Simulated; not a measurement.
# Charge state 0 of Pb_Si in Si3N4 (P6_3/m), part 2 of 2

Wanted: the geometry of Pb_Si at charge 0 in Si3N4 (P6_3/m), and the states that it brings. We take a cell of 126 host atoms with 1 Si taken out and 1 Pb put in.

Plane-wave PAW DFT, PBEsol; relaxation and single points of a defect supercell.

So far: The starting structure; Relaxing the atoms, PBEsol.

## (3) Levels and charges at this geometry

Level of this step: plane-wave PAW DFT, PBEsol; single point of a neutral defect supercell on the structure relaxed with PBEsol; PAW set soft_1.

Defect states can disperse in a cell of this size, so the energy is taken again at a 2×2×2 shifted mesh, on the relaxed structure. This run also reports how far each state near the gap is spread, and the spin density at the nuclei.

The sampling is now a 2×2×2 shifted mesh.

The input, q0_M2.point/input.yaml:

```yaml
crystal:
  checkpoint: "../q0_M2.relax.run"
  host: checkpoint
basis:
  ecutwfc: 420
  xc_grid: 2
hamiltonian:
  xc: pbesol
  pseudopotentials: { kind: paw, paw: { folder: soft_1 }, xc_functional: pbe }
kpoints:
  mp_grid: { grid: [2, 2, 2], shift: [0.5, 0.5, 0.5] }
magnetization:
  spin_polarized: true
  initial_magnetization: 2
  spin_locking: { lock_magnetization: hard }
scf:
  occupations: { method: fermi_dirac, width: 0.01 }
  max_iter: 100
output:
  forces: true
  eigenvalues: true
  charged_corrections:
    epsilon: [4.29, 4.29, 4.37]
    static_epsilon: [8.29, 8.29, 8.25]
    defect_position: [0.352834, 0.473222, 0.583333]
  eigenstates: { localisation: true }
  populations: true
  efg: {}
  band_densities: [{ bands: [v1, v1] }, { bands: [c1, c1] }]
  write_density: true
  write_potential: true
  volumetric_format: npy
  elf: true
checkpoint:
  read: "../q0_M2.relax.run"
  write: "../q0_M2.point.run"
  compress: false
  write_wavefunctions: false
  write_every: 100000
```

On the command line:

```bash
dft run input.yaml --threads 4 --pin off --max-ram 15073MiB --backend cpu --events-out ev --progress --plain --runs-dir out
```

Numbers of over 12 decimals in the logs are rounded to 6 here.

The program printed:

```text
[...]
crystal.checkpoint: the structure is that of <dir>, a `relax` run, at its step 8: its result, under pbesol at a charge of 0 e; 126 atoms read, 0 with a starting moment; crystal.structure_sha256 for this input is
Pb: output.efg is read without spin–orbit coupling, which moves field gradients at and beside such atoms by some per cent and up to a factor of two; PAW files take it under magnetization.noncollinear and magnetization.spin_orbit
[...]
Crystal: 126 atoms, lattice volume = 1318.628 Å³
Basis set: ecut = 420 eV, 25805 PW (Γ), exchange–correlation on 180×180×120 points (8 copies of the dense FFT grid, shifted against one another)
Bands: 420, of which v1, the nominal top of the filled ones, is band 293 counted from 1 (292 counted from 0)
Symmetry: 1 space group operations
[...]
k-points: 4 of 8 (time reversal used)
[...]
Stability of the state it starts from, as read at its close in the collinear treatment: not read negative (Ritz values of 1 − χ₀K, real part plus size of imaginary part, from 1.1 to 2.0, by its mixing steps under no symmetry); [...]
Starting moments: Σ|m| = 2 μB on 126 of 126 sites; this step starts from the density that it was given
[...]
iter 1 solved again at ethr=1.81e-5 eV; its pass at ethr=3.10e-3 eV (dr2=1.06e-1 eV) is discarded
[...]
SCF iter  12: F=-72090.079139 eV  HF=-72090.079139 eV  |F-HF|=1.00e-9  |Δ(HF+E_count)|=  1.75e-10  Δρ=1.98e-7 (↑1.11e-7 ↓1.98e-7)  dr2=1.80e-9  dr2_m=1.12e-10  M=2.000 μB ∫|m|=2.159 μB  ethr=6.77e-12  ⟨swp⟩=8.6  Hψ=17278  notcnv=0
SCF 1 converged in 12 iterations: F = -72090.079139 eV  dr2 = 1.80e-9
[...]
SCF converged after 12 iterations
[...]
Magnetization: 2.0000 μB (294.0000 up, 292.0000 down)
Absolute magnetization: 2.0955 μB (∫|ρ↑−ρ↓|, with the PAW one-centre terms)
[...]
Per-site moments (μB) at R_I (Å): [(-3.527785087640159e-6, 0.710745), (0.00033988, 0.685955), (1.3646842379244578e-5, 0.708614), [... 123 left out ...]
Free energy (F): -72090.079139 eV
[...]
Internal energy: -72090.072752 eV  (E = F + TS)
E sigma→0 (E₀):  -72090.075946 eV
Entropy (-TS):   -0.006387 eV (-0.051 meV/atom)
Fermi energy:    9.502899 (↑ 11.814284, ↓ 8.195541) eV
[...]
--- Forces (eV/Å), atoms counted from 1 ---
  atom   1  Si     0.04929108    -0.03913486     0.00427764
  atom   2  Si     0.06986193    -0.09356729     0.01689383
  [... 41 atoms left out ...]
  atom  44  Pb    -0.00033144    -0.08799192    -0.02189841
  [... 7 atoms left out ...]
  atom  52  Si    -0.00970499     0.11288517    -0.00311159
  [... 3 atoms left out ...]
  atom  56  Si    -0.11126904    -0.04513920    -0.00755636
  [... 5 atoms left out ...]
  atom  62  N     -0.00302021    -0.01685075     0.01059218
  [... 4 atoms left out ...]
  atom  67  N      0.01498274     0.00830876     0.01305892
  [... 3 atoms left out ...]
  atom  71  N     -0.00352334     0.08869402    -0.00870545
  [... 11 atoms left out ...]
  atom  83  N      0.00618669     0.02153188     0.00715535
  [... 2 atoms left out ...]
  atom  86  Si     0.10409637    -0.09821114    -0.00469526
  [... 26 atoms left out ...]
  atom 113  N     -0.01489024     0.08499819     0.00909860
  [... 13 atoms left out ...]
  max |Σ_I F_I| component: 5.23e-6 eV/Å
--- PAW observables at the nuclei: V_zz in 10²¹ V/m², potentials from the cell's mean, atoms counted from 1 ---
  [... 2 lines on atoms farther from the defect left out ...]
  atom   2  Si V_zz =    +1.943809   η = 0.7295   by run symmetry: allowed
            electrostatic potential = -1360.496866 V   contact ρ = 12820.465927 e/Å³   contact ρ_s (e/Å³): all electrons -0.032856, valence -0.031323
  [... 82 lines on atoms farther from the defect left out ...]
  atom  44  Pb V_zz =    -7.985290   η = 0.9860   by run symmetry: allowed
[...]
atom  52  Si V_zz =    -1.278738   η = 0.1320   by run symmetry: allowed
[...]
atom  56  Si V_zz =    +2.068374   η = 0.4623   by run symmetry: allowed
[...]
atom  62  N  V_zz =    -1.582258   η = 0.8415   by run symmetry: allowed
[...]
atom  67  N  V_zz =    -3.168373   η = 0.2334   by run symmetry: allowed
[...]
atom  71  N  V_zz =    -3.335492   η = 0.2364   by run symmetry: allowed
[...]
atom  83  N  V_zz =    -4.655621   η = 0.0095   by run symmetry: allowed
[...]
atom  86  Si V_zz =    +1.941197   η = 0.7486   by run symmetry: allowed
[...]
atom 113  N  V_zz =    -3.304267   η = 0.2401   by run symmetry: allowed
[...]
--- Band table (eV; the first three rows and the last of 8) ---
[...]
[... further k-points left out ...]
--- Löwdin populations: 126 sites ---
  site symbol       q [e]    m [muB]
     0     Si      2.6400    -0.0005
     1     Si      2.6611     0.0007
  [... 41 atoms left out ...]
    43     Pb     12.9450     0.3036
  [... 7 atoms left out ...]
    51     Si      2.6472    -0.0039
  [... 3 atoms left out ...]
    55     Si      2.6470    -0.0001
  [... 5 atoms left out ...]
    61      N      5.8574     0.2838
  [... 4 atoms left out ...]
    66      N      5.8979     0.2017
  [... 3 atoms left out ...]
    70      N      5.8975     0.1834
  [... 11 atoms left out ...]
    82      N      5.8889     0.0051
  [... 2 atoms left out ...]
    85     Si      2.6620     0.0008
  [... 26 atoms left out ...]
   112      N      5.8975     0.1881
  [... 13 atoms left out ...]
  spilling = 0.013959 (of n_electrons = 586.000000)
--- Band densities, each state counted as filled ---
  window                                       electrons  max residual (eV)  cut levels
  bands: [v1, v1]                    1.000000 + 1.000000             6.2e-7           0
  bands: [c1, c1]                    1.000000 + 1.000000             4.4e-4           0
```

The job ended after 7.2 min (4 threads of Intel Xeon Platinum 8559C (Emerald Rapids), shared host; peak memory 10 GiB; 26 min of CPU time).

In the SCF lines HF is the Harris–Foulkes energy and dr2 the Hartree energy of the density residual, in eV; the loop may stop once dr2 is under the threshold and the program's other checks hold. Hψ counts applications of the Hamiltonian.

Under PBEsol at a 2×2×2 shifted mesh the largest force component on this structure is 0.14 eV/Å, so it isn't at rest in these settings.

States next to the filling edge at the first k-point, on the run's own zero (eigenstates.tsv). The participation number counts the atoms that a state is spread over, of 126; bands count from 0.

```
spin  band  energy (eV)  occupation  participation  largest share on  share
down   287        7.832        1.00           35.8              N106   0.10
down   288        7.894        1.00           37.4              N103   0.08
down   289        7.961        1.00           38.7               N71   0.09
down   290        8.007        1.00           39.9               N66   0.06
down   291        8.138        1.00           22.3               N62   0.13
down   292        8.187        0.70           11.9               N62   0.24
down   293       11.230        0.00            7.4              Pb44   0.26
down   294       12.823        0.00           95.9              Si59   0.02
down   295       12.874        0.00           99.3             Si100   0.02
down   296       12.922        0.00          106.6              Si13   0.02
down   297       13.068        0.00           86.9               Si4   0.02
  up   288        7.825        1.00           40.4               N71   0.08
  up   289        7.885        1.00           36.5               N62   0.07
  up   290        7.935        1.00           34.6               N24   0.07
  up   291        7.998        1.00           53.6               N62   0.07
  up   292        8.065        1.00           33.9               N67   0.09
  up   293       10.809        1.00            7.1              Pb44   0.27
  up   294       12.815        0.00           99.5              Si59   0.02
  up   295       12.854        0.00           96.5               Si2   0.03
  up   296       12.907        0.00          109.6              Si13   0.02
  up   297       13.062        0.00           87.2               Si4   0.02
  up   298       13.091        0.00           84.3              Si56   0.03
```

Valence electrons by atom (Löwdin), nearest atoms first, with the excess over far atoms of the same element, which can also hold differences between inequivalent host sites (the log counts sites from 0):

```
atom  distance from the centre (Å)  electrons  excess
Pb44                          0.06     12.945       -
 N67                          2.11      5.898  -0.006
 N62                          2.13      5.857  -0.046
 N71                          2.14      5.898  -0.006
N113                          2.15      5.898  -0.006
 Si2                          2.95      2.661   0.020
Si86                          2.95      2.662   0.021
 N83                          3.06      5.889  -0.015
```

The largest moments in the atoms' spheres: N62 0.20, N67 0.14, N113 0.14, N71 0.13, Pb44 0.10, N20 0.04 μB.

Contact couplings A = (2/3) μ0 ge μB gN μN ρs / (2S h), for each element's most abundant magnetic isotope:

```
atom  isotope  distance from the centre (Å)  contact spin density (e/Å³)  A (MHz)
Pb44    207Pb                          0.06                          219  15415.9
 N67      14N                          2.11                         1.33     31.8
N113      14N                          2.15                         1.07     25.6
 N71      14N                          2.14                         1.05     25.2
 N62      14N                          2.13                        0.849     20.3
Si52     29Si                          3.16                      -0.0832      5.5
Si91     29Si                          3.19                      -0.0610      4.0
Si49     29Si                          3.19                      -0.0593      3.9
Si56     29Si                          3.13                      -0.0553      3.6
Si89     29Si                          3.22                      -0.0472      3.1
```

Spin density in the ab plane at fractional z = 0.583, through the centre, with atoms of Si and Pb and N within 0.45 Å of it.

Ten even steps from '0' (-0.14 e/Å³) to '9' (0.23 e/Å³), each cell a mean:
```
3333333333333333333333333333333333333
3333333333333333333333333333333333333
3333333333333333333333333333333333333
3333333333333333333333333333333333333
3333333333333333333333333333333333333
3333333334333333333334333333333343333
3333333333333333333333333333333333333
3333333333333333333333333333333333333
3333333333333333333333333333333333333
3333333333333444433333333333333333333
3333333333344555443333333333333333333
3333333454344335543333333333333333333
3334444994341025443333333333333333333
3344567963443344333333333333333434433
3334445433443333333333333333333433333
3333333333347743333333333333333333333
3333333333479533333333333333333333333
3333333333456443333333333333333333333
3333333333444443333333333333333333333
3333333333333333333333333333333333333
3333333333333333333333333333333344433
3333333444333333333333333333333334433
3333334333333333333333333333333333333
3333333333333333333333333333333333333
```
Columns run along a (13.2 Å), rows up along b (13.2 Å). Atoms in or near the plane, at fractional coordinates: Si at (0.02, 0.81), Pb at (0.36, 0.48), Si at (0.68, 0.14), Si at (0.19, 0.20), Si at (0.53, 0.88), Si at (0.86, 0.55), Si at (0.12, 0.65), Si at (0.46, 0.31), Si at (0.79, 0.98), N at (0.00, 0.67), N at (0.33, 0.30), N at (0.67, 0.00), N at (0.18, 0.45), N at (0.54, 0.12) and more.

Valence density in the ab plane at fractional z = 0.583, through the centre, with atoms of Si and Pb and N within 0.45 Å of it. It is the smooth field of the valence electrons, not physical close to the nuclei.

Values in e/Å³, 13 rows by 16 columns, each cell a mean:
```
0.0 0.1 0.2 0.1 0.1 0.1 0.1 0.1 0.2 0.8 1.9 0.8 0.2 0.2 0.1 0.0
0.2 0.2 0.1 0.1 0.4 0.2 0.1 0.2 0.2 0.4 0.2 0.1 0.2 0.2 0.6 0.4
0.2 0.2 0.2 1.8 2.3 0.3 0.1 0.3 1.5 1.6 0.2 0.1 0.1 1.4 2.9 0.9
1.6 0.5 0.5 1.4 0.5 0.0 0.0 0.4 2.2 1.0 0.1 0.1 0.2 0.7 0.6 0.7
2.1 0.4 0.2 0.2 0.0 0.0 0.0 0.2 0.2 0.1 0.1 0.1 0.1 0.1 0.4 2.1
0.2 0.2 0.2 0.1 0.1 0.3 0.8 0.2 0.1 0.1 0.2 0.1 0.2 0.2 0.4 0.5
0.1 0.1 0.9 1.7 0.8 4.5 3.7 0.3 0.6 2.1 0.7 0.1 0.2 0.5 1.1 0.3
0.1 0.3 2.0 1.4 0.8 2.4 0.8 0.3 1.6 1.7 0.2 0.0 0.2 2.0 2.3 0.3
0.1 0.1 0.2 0.1 0.6 2.2 1.0 0.3 0.4 0.1 0.0 0.0 0.2 0.6 0.3 0.1
0.1 0.1 0.2 0.3 1.5 1.8 0.5 0.2 0.1 0.1 0.0 0.1 0.1 0.1 0.1 0.1
0.2 0.2 0.3 0.4 0.3 0.1 0.1 0.1 0.6 1.0 0.3 0.2 0.2 0.1 0.8 0.9
0.1 0.1 1.0 2.4 0.6 0.1 0.1 0.5 2.7 1.7 0.4 0.4 0.2 0.8 2.8 1.0
0.0 0.2 1.4 1.5 0.2 0.1 0.1 0.3 0.5 0.3 1.9 1.8 0.4 0.6 0.5 0.1
```
Columns run along a (13.2 Å), rows up along b (13.2 Å). Atoms in or near the plane, at fractional coordinates: Si at (0.02, 0.81), Pb at (0.36, 0.48), Si at (0.68, 0.14), Si at (0.19, 0.20), Si at (0.53, 0.88), Si at (0.86, 0.55), Si at (0.12, 0.65), Si at (0.46, 0.31), Si at (0.79, 0.98), N at (0.00, 0.67), N at (0.33, 0.30), N at (0.67, 0.00), N at (0.18, 0.45), N at (0.54, 0.12) and more.

Electrostatic potential energy in the ab plane at fractional z = 0.583, through the centre, with atoms of Si and Pb and N within 0.45 Å of it. With pseudopotentials it is smooth inside the atoms' cores, unlike the true potential.

Ten even steps from '0' (-37 eV) to '9' (14 eV), each cell a mean:
```
9999999999999999999887620362462589999
9999999999999999986423677863236899999
8767899999998999852542689987789999999
3224799997678999732336899999999975576
5525899730169999865543699999988500252
2368998401599999996101699999988313652
4578766668999999995226999999999889876
0154322689999999998889999999999999861
2543633799999999999999999999999887730
8732358999999998899999999999997422567
9877899999997544689999998899873452589
9999999889852111489997678999852335899
9999972137611212799840059999875544699
9999820158411137998500489999997200599
9999866898756788876668999999996225899
9999999999874367332379999999998888999
9999999988610153462589999999999999999
9999986445423662235899999999999999999
9999843424789887789999999877889999999
9998514437999999999976885322689998668
9998634457999999987301543633799951038
9999873015999999984014632347999720379
9999960038999999997788865458865567999
9999976789999999999999850026332279999
```
Columns run along a (13.2 Å; values clipped at the 3rd and 97th percentile), rows up along b (13.2 Å). Atoms in or near the plane, at fractional coordinates: Si at (0.02, 0.81), Pb at (0.36, 0.48), Si at (0.68, 0.14), Si at (0.19, 0.20), Si at (0.53, 0.88), Si at (0.86, 0.55), Si at (0.12, 0.65), Si at (0.46, 0.31), Si at (0.79, 0.98), N at (0.00, 0.67), N at (0.33, 0.30), N at (0.67, 0.00), N at (0.18, 0.45), N at (0.54, 0.12) and more.

From the caveats of place-levels on the PBEsol run of this state at a 2×2×2 shifted mesh, each cut to its opening words:

- charge 0 (2 μB): its displacements don't fall off away from the defect: farther atoms stand 0.036 Å off the host's places
- charge 0 (2 μB): its moments are held at its close (magnetization.spin_locking), by a field of 1.307 eV a Bohr magneton, and its energy and levels are of the state that this [...]

## (4) Summary of results

```yaml
charge: 0
total_moment: 2.00 μB, locked in the input
energy_over_the_lowest_state_of_this_charge_uncorrected: 2.94 eV
energy_gained_in_the_first_finished_relaxation_of_this_state_as_set_up: 14.29 eV, from the randomly displaced start
largest_displacement_from_the_ideal_sites: 0.43 Å
neighbours_of_pb44: N 2.12, N 2.12, N 2.15, N 2.16, Si 2.95, Si 2.96 Å
move_of_pb44_off_its_site: 0.06 Å
states_at_the_filling_edge: filled in part
largest_moment_in_an_atom_s_sphere: 0.20 μB on N62
```

At charge 0 the cell relaxes by 14.29 eV from its start (a figure that depends in part on that start) in its first finished relaxation; after the last one (PBEsol) atoms stand up to 0.43 Å from the ideal sites. place-levels (PBEsol) holds charge 0 at 0 μB (lowest) and 2 μB (2.94 eV over the lowest), and puts (+1/0) at 0.00 eV (with band filling) and (0/−1) at 3.05 eV (no change of the lowest state) above the valence top, with a gap of 4.19 eV. Another run of this charge, with another spin or start, lies 2.94 eV lower under PBEsol at a 2×2×2 shifted mesh, so this is not the ground state. The energy fell by 14.287 eV from the randomly displaced start; against the sites as typed, N113 ends farthest off, by 0.43 Å, once the mean shift is taken out. Under PBEsol at a 2×2×2 shifted mesh, some levels at the filling edge are filled in part, under a smearing of 0.01 eV. What this leaves open: the images are only 8.7 Å apart; PBEsol makes the gap too small and tends to spread out bound carriers; spin–orbit coupling, which can matter with heavy atoms, is left out; force components of up to 0.14 eV/Å remain in a run at the final settings.

[Logs are printed without paths, hosts, clocks, repeated set-up lines and the standing remarks that a program may print on its own settings, such as how far it seeks lower states.]

[Hosts, paths, dates, database ids (printed as entryN), source tags and the programs' standing remarks are cut or masked in the printed files.]

[A defect's name tells the site on which it was built; relaxed atoms can leave that site.]

[For some hosts the program warned that the k-mesh of the response run may be too coarse for force constants and the static dielectric constant; such warnings are not shown here.]
